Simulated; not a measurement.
# The gap of CaS (Oldhamite): a ladder of methods and an error budget, part 2 of 3

Wanted: the gap of CaS (Oldhamite) by functionals, hybrids and G0W0, carried to the basis limit, with what remains uncertain.

Density functionals, hybrids, G0W0, plane waves, PAW. Known limits of the many-body steps: not at the basis limit; coarse k mesh.

So far. Step 5 (PBE0): The gap stands +1.76 eV against PBE. Step 6 (DDH-PBE0): The gap stands +1.39 eV against PBE; the share of exchange is 0.199, one over an ε∞ of 5.0.

The database entry behind the starting cell differs from later determinations by our own check (0.1 to 0.3 % short, probably kX units), so it need not match the best structure at ambient conditions.

In doubt: masses and optical values from hybrid runs of this build are listed as unsure (step 12), which bears on the screening that GW takes from such a start.

### Step 7. Dielectric tensor

The response to a uniform field gives ε∞, a yardstick for the screening that GW builds on its mesh.

This step: dielectric response by perturbation theory, PBE, plane waves, PAW; PAW set soft_1.

input.yaml

```yaml
crystal:
  lattice:
    - [0.0, 2.843, 2.843]
    - [2.843, 0.0, 2.843]
    - [2.843, 2.843, 0.0]
  atoms:
    - { symbol: Ca, position: [0.0, 0.0, 0.0] }
    - { symbol: S, position: [0.5, 0.5, 0.5] }
kpoints:
  mp_grid: { grid: [6, 6, 6] }
hamiltonian:
  xc: pbe
  pseudopotentials: { kind: paw, paw: { folder: soft_1 } }
scf:
  occupations: { method: fixed }
dielectric: {}
```

Run with:

```bash
$ dft run input.yaml --threads 24 --pin off --max-ram 82944MiB --backend cuda --events-out ev --progress --plain --runs-dir out --devices 1 --max-vram 78GiB
```

Numbers of over 12 decimals in the logs are rounded to 6 here.

What it wrote:

```text
GPUs: using 1 of 1 available (devices: 1).
[...]
GPU FFT provider: cuFFT
GPU libraries: cuBLAS 13.8.1, cuFFT 12.4.0, cuSOLVER 12.3.2
[...]
Crystal: 2 atoms, lattice volume = 45.958 Å³
Basis set: ecut = 420 eV, 893 PW (Γ), exchange–correlation on 54×54×54 points (8 copies of the dense FFT grid, shifted against one another)
Bands: 12, of which v1, the nominal top of the filled ones, is band 8 counted from 1 (7 counted from 0)
Symmetry: 48 space group operations
k-points: 30 of 216 (irreducible under 8 space group operations, time reversal used)
[...]
GPU buffer pool allocated for 19683 grid points (all kernels)
[...]
SCF iter   1: F=—  HF=-2723.532975 eV  |F-HF|=—  |Δ(HF+E_count)|=         —  Δρ=3.62e-2  dr2=8.05e-1  ethr=3.10e-3  ⟨swp⟩=4.1  Hψ=2053  notcnv=0  defer=18
[...]
SCF iter   8: F=-2723.262099 eV  HF=-2723.262099 eV  |F-HF|=2.27e-12  |Δ(HF+E_count)|=   5.82e-9  Δρ=2.10e-7  dr2=8.14e-12  ethr=1.00e-12  ⟨swp⟩=5.1  Hψ=2678  notcnv=0
SCF 1 converged in 8 iterations: F = -2723.262099 eV  dr2 = 8.14e-12
[...]
the response reads at least the filled bands of the reference SCF and the lowest empty band at each k-point, and that SCF's band table does not vouch for those bands. The notice of the band table in this run's record says why
[...]
DFPT response loops at Γ: preconditioner auto → none (the input reference at scf.mixing.eps_inf says where Resta's filter doesn't serve); β = 0.50; Broyden in place of MSR1
[...]
GPU buffer pool allocated for 19683 grid points (all kernels)
GPU transforms: band sums: pruned to the plane-wave sphere, on 27×27×27
Eigensolver: Dense (28 Hₖ)
[...]
SCF 1 converged in 3 iterations: F = -2723.261175 eV  dr2 = 3.09e-8
[...]
SCF converged after 8 iterations
Free energy (F): -2723.262099 eV
[...]
Internal energy: -2723.262099 eV  (E = F + TS)
E sigma→0 (E₀):  -2723.262099 eV
Fermi energy:    6.033775 eV
[...]
--- Band table (eV; the first three rows and the last of 30) ---
  k-point 0: bands = [... 4 lower, -5.3020, 6.0338, 6.0338, 6.0338, 10.1955, 10.1955, 10.1955, 10.2170]
  k-point 1: bands = [... 4 lower, -5.1151, 4.9879, 5.6647, 5.6647, 10.2109, 10.5856, 10.5856, 11.4424]
  k-point 2: bands = [... 4 lower, -4.7096, 3.5364, 5.1017, 5.1017, 10.5744, 11.5184, 11.5184, 12.7268]
  k-point 29: bands = [... 4 lower, -4.5870, 3.9665, 4.6237, 4.6469, 9.7036, 11.9420, 11.9485, 12.5722]
--- Dielectric response (ions clamped): 3 representative field directions + reference, inside a basis on a mesh of 216 k-points (Σ response iterations 12) ---
  ε∞ (high-frequency dielectric tensor):
        5.016260    -0.000000    -0.000000
       -0.000000     5.016260     0.000000
       -0.000000     0.000000     5.016260
  Born effective charges Z* (e; rows j = field, columns β = displacement):
    site 0:
         2.36134    0.00000    0.00000
         0.00000    2.36134   -0.00000
         0.00000    0.00000    2.36134
    site 1:
        -2.36134   -0.00000   -0.00000
        -0.00000   -2.36134    0.00000
        -0.00000   -0.00000   -2.36134
  Z* charge neutrality: 1.155e-3 e pre-enforcement
  solved inside a basis spanned on kpoints, on 6×6×6 k-points, its susceptibility summed on 10×10×10: ε∞ is read to err by 1.2e-2, Z* by 1.1e-2 e (field_mesh: kpoints solves on kpoints); Z* is corrected for what the basis lacks
```

Elapsed: 3.6 s, on 1 × NVIDIA GB200 (shared by 2 runs) with 24 threads of Arm Neoverse V2, shared host; peak memory 1.1 GiB.

Numbers from this step:

```
stated error of ε∞ : 0.012
```

One over ε∞ averages 0.20, somewhat under the quarter of exact exchange in PBE0.

High-frequency dielectric tensor:

```
5.02 0.00 0.00
0.00 5.02 0.00
0.00 0.00 5.02
```

### Step 8. G0W0, 6×6×6 mesh, 48 empty bands, screening to 60 eV, PAW set soft_1 files

G0W0 replaces the xc potential by the self-energy, built once from these orbitals. Only a window of levels is corrected, while the sums run over the empty bands that the input names. This step takes PAW set soft_1 files.

This step: G0W0 on PBE, plane waves, PAW; PAW set soft_1.

Changes to input.yaml since step 7:

```diff
@@ -15,2 +15,7 @@
   occupations: { method: fixed }
-dielectric: {}
+gw:
+  n_empty_bands: 48
+  ecut_chi: 60
+  qp_bands: [v2, c2]
+  qp_kpoints: band_edges
+  screening: { model: contour_deformation }
```

What it wrote:

```text
GPUs: using 1 of 1 available (devices: 1).
[...]
GPU FFT provider: cuFFT
GPU libraries: cuBLAS 13.8.1, cuFFT 12.4.0, cuSOLVER 12.3.2
[...]
Crystal: 2 atoms, lattice volume = 45.958 Å³
Basis set: ecut = 420 eV, 893 PW (Γ)
Bands: 12, of which v1, the nominal top of the filled ones, is band 8 counted from 1 (7 counted from 0)
Symmetry: 48 space group operations
[...]
k-points: 16 of 216
[...]
3    10     12.1094    -8.1130    -5.5191   -15.4975  0.7539    14.0751    13.9748  root ?
[...]
15     7      4.6238   -17.0991     2.6759   -13.6784  0.7610     3.8694     3.8790  root
    15     8      4.6470   -17.2908     2.6880   -13.8980  0.7582     3.9335     3.9422  root
    15     9      9.7036    -6.6787    -4.1214   -11.9905  0.7942    10.9152    10.8939  root
    15    10     11.9419    -7.9904    -4.7558   -14.4947  0.7837    13.7486    13.6903  root
[key lines of the parts left out:]
SCF converged after 7 iterations
Free energy (F): -2723.262121 eV
Fermi energy:    6.033850 eV
```

Elapsed: 3.6 s, on 1 × NVIDIA GB200 (shared by 2 runs) with 24 threads; peak memory 1.1 GiB; 8.4 s of CPU time.

This step gave:

```yaml
bands_summed: 56
rpa_eps_infinity_on_this_mesh_eigenvalues: 4.712, 4.712, 4.712
plane_waves_in_the_screening_matrix: 59
g0w0_gap_on_the_mesh: 3.882 eV
k_of_the_valence_top: 0, 0, 0
k_of_the_conduction_bottom: 0, -0.5, -0.5
starting_gap_on_the_mesh: 2.350 eV
least_direct_g0w0_gap_on_the_computed_points: 4.827 eV
```

The gap on the mesh goes from 2.35 eV to 3.88 eV, a correction of +1.53 eV. Between the two edge states, bare exchange in place of the xc potential would open the gap by 7.67 eV, and correlation takes back 6.13 eV.

### Step 9. G0W0, 6×6×6 mesh, 137 empty bands, screening to 120 eV, PAW set soft_1 files

Another rung: the empty bands reach about as high as the screening cutoff, so the two stay in balance.

Changes to input.yaml since step 8:

```diff
@@ -16,4 +16,4 @@
 gw:
-  n_empty_bands: 48
-  ecut_chi: 60
+  n_empty_bands: 137
+  ecut_chi: 120
   qp_bands: [v2, c2]
```

What it wrote:

```text
GPUs: using 1 of 1 available (devices: 1).
[...]
GPU FFT provider: cuFFT
GPU libraries: cuBLAS 13.8.1, cuFFT 12.4.0, cuSOLVER 12.3.2
[...]
Crystal: 2 atoms, lattice volume = 45.958 Å³
Basis set: ecut = 420 eV, 893 PW (Γ)
Bands: 12, of which v1, the nominal top of the filled ones, is band 8 counted from 1 (7 counted from 0)
Symmetry: 48 space group operations
[...]
k-points: 16 of 216
[...]
1    10     10.5855    -6.8477    -4.9544   -13.1628  0.7824    11.9795    11.9462  root
[...]
15     7      4.6238   -17.0991     2.3913   -13.6784  0.7561     3.5750     3.5944  root
    15     8      4.6470   -17.2908     2.3937   -13.8980  0.7533     3.6295     3.6479  root
    15     9      9.7036    -6.6787    -4.3404   -11.9905  0.7917    10.6887    10.6750  root
    15    10     11.9419    -7.9904    -5.0409   -14.4947  0.7800    13.4440    13.4052  root
[key lines of the parts left out:]
SCF converged after 7 iterations
Free energy (F): -2723.262121 eV
Fermi energy:    6.033850 eV
```

It took 4.2 s on 1 × NVIDIA GB200 (shared by 2 runs) with 24 threads; peak memory 1.2 GiB; 14 s of CPU time.

This step gave:

* bands summed: 145
* RPA ε∞ on this mesh (eigenvalues): 4.705, 4.705, 4.705
* plane waves in the screening matrix: 137
* G0W0 gap on the mesh: 4.077 eV
* k of the valence top: 0, 0, 0
* k of the conduction bottom: 0, -0.5, -0.5
* starting gap on the mesh: 2.350 eV
* least direct G0W0 gap on the computed points: 4.980 eV

Against the run with 6×6×6 mesh, 48 empty bands, screening to 60 eV, PAW set soft_1 files, the gap moves by +0.19 eV.

### Step 10. G0W0, 6×6×6 mesh, 295 empty bands, screening to 200 eV, PAW set soft_1 files

Changes to input.yaml since step 9:

```diff
@@ -16,4 +16,4 @@
 gw:
-  n_empty_bands: 137
-  ecut_chi: 120
+  n_empty_bands: 295
+  ecut_chi: 200.0
   qp_bands: [v2, c2]
```

What it wrote:

```text
GPUs: using 1 of 1 available (devices: 1).
[...]
GPU FFT provider: cuFFT
GPU libraries: cuBLAS 13.8.1, cuFFT 12.4.0, cuSOLVER 12.3.2
[...]
Crystal: 2 atoms, lattice volume = 45.958 Å³
Basis set: ecut = 420 eV, 893 PW (Γ)
Bands: 12, of which v1, the nominal top of the filled ones, is band 8 counted from 1 (7 counted from 0)
Symmetry: 48 space group operations
[...]
k-points: 16 of 216
[...]
GPU buffer pool allocated for 19683 grid points (all kernels)
[...]
SCF iter   1: F=—  HF=-2723.533060 eV  |F-HF|=—  |Δ(HF+E_count)|=         —  Δρ=3.62e-2  dr2=8.05e-1  ethr=3.10e-3  ⟨swp⟩=4.2  Hψ=1094  notcnv=0  defer=10
[...]
SCF iter   7: F=-2723.262121 eV  HF=-2723.262121 eV  |F-HF|=1.56e-8  |Δ(HF+E_count)|=   3.50e-7  Δρ=5.00e-6  dr2=1.74e-8  ethr=6.25e-10  ⟨swp⟩=4.2  Hψ=1221  notcnv=0
SCF 1 converged in 7 iterations: F = -2723.262121 eV  dr2 = 1.74e-8
[...]
G₀W₀ screening: q 1/16
[... further progress lines ...]
[...]
SCF converged after 7 iterations
Free energy (F): -2723.262121 eV
[...]
Internal energy: -2723.262121 eV  (E = F + TS)
E sigma→0 (E₀):  -2723.262121 eV
Fermi energy:    6.033850 eV
[...]
--- Band table (eV; the first three rows and the last of 16) ---
  k-point 0: bands = [... 4 lower, -5.3019, 6.0338, 6.0338, 6.0338, 10.1955, 10.1955, 10.1955, 10.2170]
  k-point 1: bands = [... 4 lower, -5.1150, 4.9879, 5.6647, 5.6647, 10.2108, 10.5855, 10.5855, 11.4424]
  k-point 2: bands = [... 4 lower, -4.7095, 3.5364, 5.1018, 5.1018, 10.5744, 11.5183, 11.5183, 12.7268]
  k-point 15: bands = [... 4 lower, -4.5869, 3.9666, 4.6238, 4.6470, 9.7036, 11.9419, 11.9484, 12.5720]
[...]
0     7      6.0338   -18.0714     1.7942   -15.1804  0.7652     4.9204     4.9371  root
     0     8      6.0338   -18.0714     1.7942   -15.1804  0.7652     4.9204     4.9371  root
     0     9     10.1955    -6.6373    -4.8786   -12.7104  0.7867    11.4132    11.3900  root
     0    10     10.1955    -6.6373    -4.8786   -12.7104  0.7867    11.4132    11.3900  root
     1     7      5.6647   -17.6912     1.8398   -14.7916  0.7629     4.5884     4.6050  root
     1     8      5.6647   -17.6912     1.8398   -14.7916  0.7629     4.5884     4.6050  root
     1     9     10.2108    -6.4166    -4.6492   -12.0129  0.7911    11.1714    11.1578  root
     1    10     10.5855    -6.8477    -5.0537   -13.1628  0.7815    11.8751    11.8469  root
     2     7      5.1018   -17.4066     2.0196   -14.3380  0.7571     4.0346     4.0529  root
     2     8      5.1018   -17.4066     2.0196   -14.3380  0.7571     4.0346     4.0529  root
     2     9     10.5744    -6.0564    -4.4886   -11.2861  0.7926    11.3238    11.3155  root
     2    10     11.5183    -7.3444    -5.5730   -14.3720  0.7657    13.0203    12.9729  root
     3     7      4.8715   -17.3517     2.1156   -14.1832  0.7542     3.7991     3.8186  root
     3     8      4.8715   -17.3517     2.1156   -14.1832  0.7542     3.7991     3.8186  root
     3     9     11.2566    -5.1842    -4.0214    -9.4502  0.8010    11.5020    11.5012  root
     3    10     12.1094    -8.1130    -5.9097   -15.4975  0.7493    13.6420    13.5842  root
     4     7      5.7173   -17.7549     1.8634   -14.7915  0.7637     4.5995     4.6173  root
     4     8      5.7173   -17.7549     1.8634   -14.7915  0.7637     4.5995     4.6173  root
     4     9      9.6086    -6.1743    -4.5632   -11.7427  0.7942    10.6283    10.6138  root
     4    10     10.8211    -7.3366    -4.5193   -12.5973  0.7938    11.5700    11.5625  root
     5     7      5.1281   -17.3223     2.0185   -14.2167  0.7588     4.0216     4.0411  root
     5     8      5.3209   -17.5640     1.9858   -14.4852  0.7601     4.2089     4.2279  root
     5     9      9.6948    -6.3324    -4.4920   -11.7466  0.7933    10.6291    10.6170  root
     5    10     11.5947    -8.2271    -5.3186   -15.0726  0.7737    13.1660    13.1217  root
[...]
14     7      4.3829   -17.0804     2.3710   -13.5421  0.7514     3.1881     3.2156  root
    14     8      4.7876   -17.4166     2.2055   -14.0995  0.7537     3.6536     3.6760  root
    14     9     10.9343    -7.0415    -4.9690   -13.0928  0.7772    12.0382    12.0165  root
    14    10     11.0583    -7.0161    -5.0964   -13.2534  0.7745    12.2243    12.1992  root
    15     7      4.6238   -17.0991     2.2537   -13.6784  0.7552     3.4313     3.4568  root
    15     8      4.6470   -17.2908     2.2527   -13.8980  0.7524     3.4823     3.5069  root
    15     9      9.7036    -6.6787    -4.4365   -11.9905  0.7909    10.5898    10.5789  root
    15    10     11.9419    -7.9904    -5.1644   -14.4947  0.7786    13.3137    13.2817  root
```

Run time: 5.8 s. Hardware: 1 × NVIDIA GB200 (shared by 2 runs) with 24 threads; peak memory 1.3 GiB.

Numbers from this step:

* bands summed: 303
* RPA ε∞ on this mesh (eigenvalues): 4.703, 4.703, 4.703
* plane waves in the screening matrix: 283
* q-points in the mesh: 216
* G0W0 gap on the mesh: 4.186 eV
* k of the valence top: 0, 0, 0
* k of the conduction bottom: 0, -0.5, -0.5
* starting gap on the mesh: 2.350 eV
* Z at the valence top: 0.7652
* Z at the conduction bottom: 0.8048
* least direct G0W0 gap on the computed points: 5.068 eV

Against the run with 6×6×6 mesh, 137 empty bands, screening to 120 eV, PAW set soft_1 files, the gap moves by +0.11 eV.

Limits: finite bands, cutoff and mesh. v1 is the top filled band, c1 the lowest empty one. The levels before and after the correction (eV, zero at the valence-band top of each column):

|  | conduction bottom | valence top |
| --- | --- | --- |
| Kohn-Sham | 2.35 | 0.00 |
| G0W0 | 4.19 | 0.00 |

|  | level | occupation | energy (eV) |
| --- | --- | --- | --- |
| Kohn-Sham | Γ v2-v1 | 2 | 0.000 |
| Kohn-Sham | Γ c1-c2 | 0 | 4.162 |
| Kohn-Sham | (0 -0.5 -0.5) v2-v1 | 2 | -0.810 |
| Kohn-Sham | (0 -0.5 -0.5) c1 | 0 | 2.350 |
| Kohn-Sham | (0 -0.5 -0.5) c2 | 0 | 5.601 |
| G0W0 | Γ v2-v1 | 2 | 0.000 |
| G0W0 | Γ c1-c2 | 0 | 6.453 |
| G0W0 | (0 -0.5 -0.5) v2-v1 | 2 | -0.882 |
| G0W0 | (0 -0.5 -0.5) c1 | 0 | 4.186 |
| G0W0 | (0 -0.5 -0.5) c2 | 0 | 8.372 |

How the two edges are built up, in eV (the quasiparticle level is the starting level plus Σx plus Σc less Vxc):

```
      run               edge  start      Σx     Σc     Vxc     Z    QP
 56 bands        valence top   6.03  -18.07   2.34  -15.18  0.77  5.48
 56 bands  conduction bottom   8.38   -5.73  -3.79  -10.50  0.81  9.36
145 bands        valence top   6.03  -18.07   1.97  -15.18  0.77  5.12
145 bands  conduction bottom   8.38   -5.73  -3.96  -10.50  0.81  9.19
303 bands        valence top   6.03  -18.07   1.79  -15.18  0.77  4.94
303 bands  conduction bottom   8.38   -5.73  -4.04  -10.50  0.80  9.12
```

### Step 11. G0W0@PBE, 4×4×4 mesh, 137 empty bands, screening to 120 eV, PAW set soft_1 files

A second mesh at equal bands and cutoff isolates the sampling error. Bands and cutoff differ from the step before, so it is read against an earlier run that matches them.

Changes to input.yaml since step 10:

```diff
@@ -9,3 +9,3 @@
 kpoints:
-  mp_grid: { grid: [6, 6, 6] }
+  mp_grid: { grid: [4, 4, 4] }
 hamiltonian:
@@ -16,4 +16,4 @@
 gw:
-  n_empty_bands: 295
-  ecut_chi: 200.0
+  n_empty_bands: 137
+  ecut_chi: 120
   qp_bands: [v2, c2]
```

What it wrote:

```text
GPUs: using 1 of 1 available (devices: 1).
[...]
GPU FFT provider: cuFFT
GPU libraries: cuBLAS 13.8.1, cuFFT 12.4.0, cuSOLVER 12.3.2
[...]
Crystal: 2 atoms, lattice volume = 45.958 Å³
Basis set: ecut = 420 eV, 893 PW (Γ)
Bands: 12, of which v1, the nominal top of the filled ones, is band 8 counted from 1 (7 counted from 0)
Symmetry: 48 space group operations
[...]
k-points: 8 of 64
[...]
1    10     11.0053    -7.0302    -5.1993   -13.6556  0.7740    12.4731    12.4314  root
[...]
7     7      4.2523   -17.0554     2.5948   -13.4002  0.7507     3.1687     3.1919  root
     7     8      4.4857   -17.1940     2.4699   -13.7307  0.7502     3.4730     3.4923  root
     7     9     10.8633    -7.1280    -4.9117   -13.2337  0.7751    12.0854    12.0573  root
     7    10     10.8633    -7.1280    -4.9117   -13.2337  0.7751    12.0854    12.0573  root
[key lines of the parts left out:]
SCF converged after 7 iterations
Free energy (F): -2723.251399 eV
Fermi energy:    6.043228 eV
```

Elapsed: 2 s, on 1 × NVIDIA GB200 (shared by 2 runs) with 24 threads; peak memory 1.2 GiB.

Numbers from this step:

* bands summed: 145
* RPA ε∞ on this mesh (eigenvalues): 5.044, 5.044, 5.044
* plane waves in the screening matrix: 137
* G0W0 gap on the mesh: 4.052 eV
* k of the valence top: 0, 0, 0
* k of the conduction bottom: 0, -0.5, -0.5
* starting gap on the mesh: 2.342 eV
* least direct G0W0 gap on the computed points: 4.953 eV

Against the run with 6×6×6 mesh, 137 empty bands, screening to 120 eV, PAW set soft_1 files, the gap moves by −0.03 eV.

### Step 12. G0W0@HSE06, 6×6×6 mesh, 137 empty bands, screening to 120 eV, PAW set soft_1 files

One-shot GW remembers its start. Another functional's orbitals and levels show by how much.

This step: G0W0 on HSE06, plane waves, PAW; PAW set soft_1.

Changes to input.yaml since step 11:

```diff
@@ -9,5 +9,5 @@
 kpoints:
-  mp_grid: { grid: [4, 4, 4] }
+  mp_grid: { grid: [6, 6, 6] }
 hamiltonian:
-  xc: pbe
+  xc: hse06
   pseudopotentials: { kind: paw, paw: { folder: soft_1 } }
```

What it wrote:

```text
GPUs: using 1 of 1 available (devices: 1).
[...]
Crystal: 2 atoms, lattice volume = 45.958 Å³
Basis set: ecut = 420 eV, 893 PW (Γ)
Bands: 12, of which v1, the nominal top of the filled ones, is band 8 counted from 1 (7 counted from 0)
Symmetry: 48 space group operations
[...]
k-points: 16 of 216
[...]
1     8      5.0278   -17.7740     1.7984   -15.4410  0.7959     4.4904     4.4932  root
     1     9     10.7935    -5.9769    -4.0936   -10.6905  0.8241    11.4174    11.4136  root
     1    10     11.3190    -6.3809    -4.4068   -11.6736  0.8165    12.2138    12.2049  root
[...]
14     7      3.5942   -17.1608     2.1910   -14.3750  0.7864     2.9949     2.9993  root
    14     8      4.0566   -17.4544     2.0676   -14.8254  0.7886     3.4915     3.4952  root
    14     9     11.6087    -6.4825    -4.3073   -11.5135  0.8134    12.3386    12.3324  root
    14    10     11.7714    -6.4492    -4.4184   -11.6362  0.8115    12.5472    12.5399  root
```

Wall time 8.3 s (1 × NVIDIA GB200 (shared by 2 runs) with 24 threads); peak memory 1.3 GiB; 33 s of CPU time.

This step gave:

| Quantity | Value |
| --- | --- |
| bands summed | 145 |
| RPA ε∞ on this mesh (eigenvalues) | 3.835, 3.835, 3.835 |
| plane waves in the screening matrix | 137 |
| G0W0 gap on the mesh | 4.497 eV |
| k of the valence top | 0, 0, 0 |
| k of the conduction bottom | 0, -0.5, -0.5 |
| starting gap on the mesh | 3.398 eV |
| least direct G0W0 gap on the computed points | 5.449 eV |

Against the run with 6×6×6 mesh, 137 empty bands, screening to 120 eV, PAW set soft_1 files on PBE, the gap moves by +0.42 eV, while the start moved by +1.05 eV.

(Continued in part 3 of 3.)

[Paths, hosts, dates, memory and timing lines, banners, echoed tables and standing remarks are left out of the program output.]

[Logs are printed without paths, hosts, clocks, repeated set-up lines and the standing remarks that a program may print on its own settings, such as how far it seeks lower states.]

[Runs of the session that timed out or met a known fault of the program may be left out.]

[Cells called generated may have been cut or substituted from an entry of the Crystallography Open Database or the Materials Project.]

[Hosts, paths, dates, database ids (printed as entryN), source tags and the programs' standing remarks are cut or masked in the printed files.]
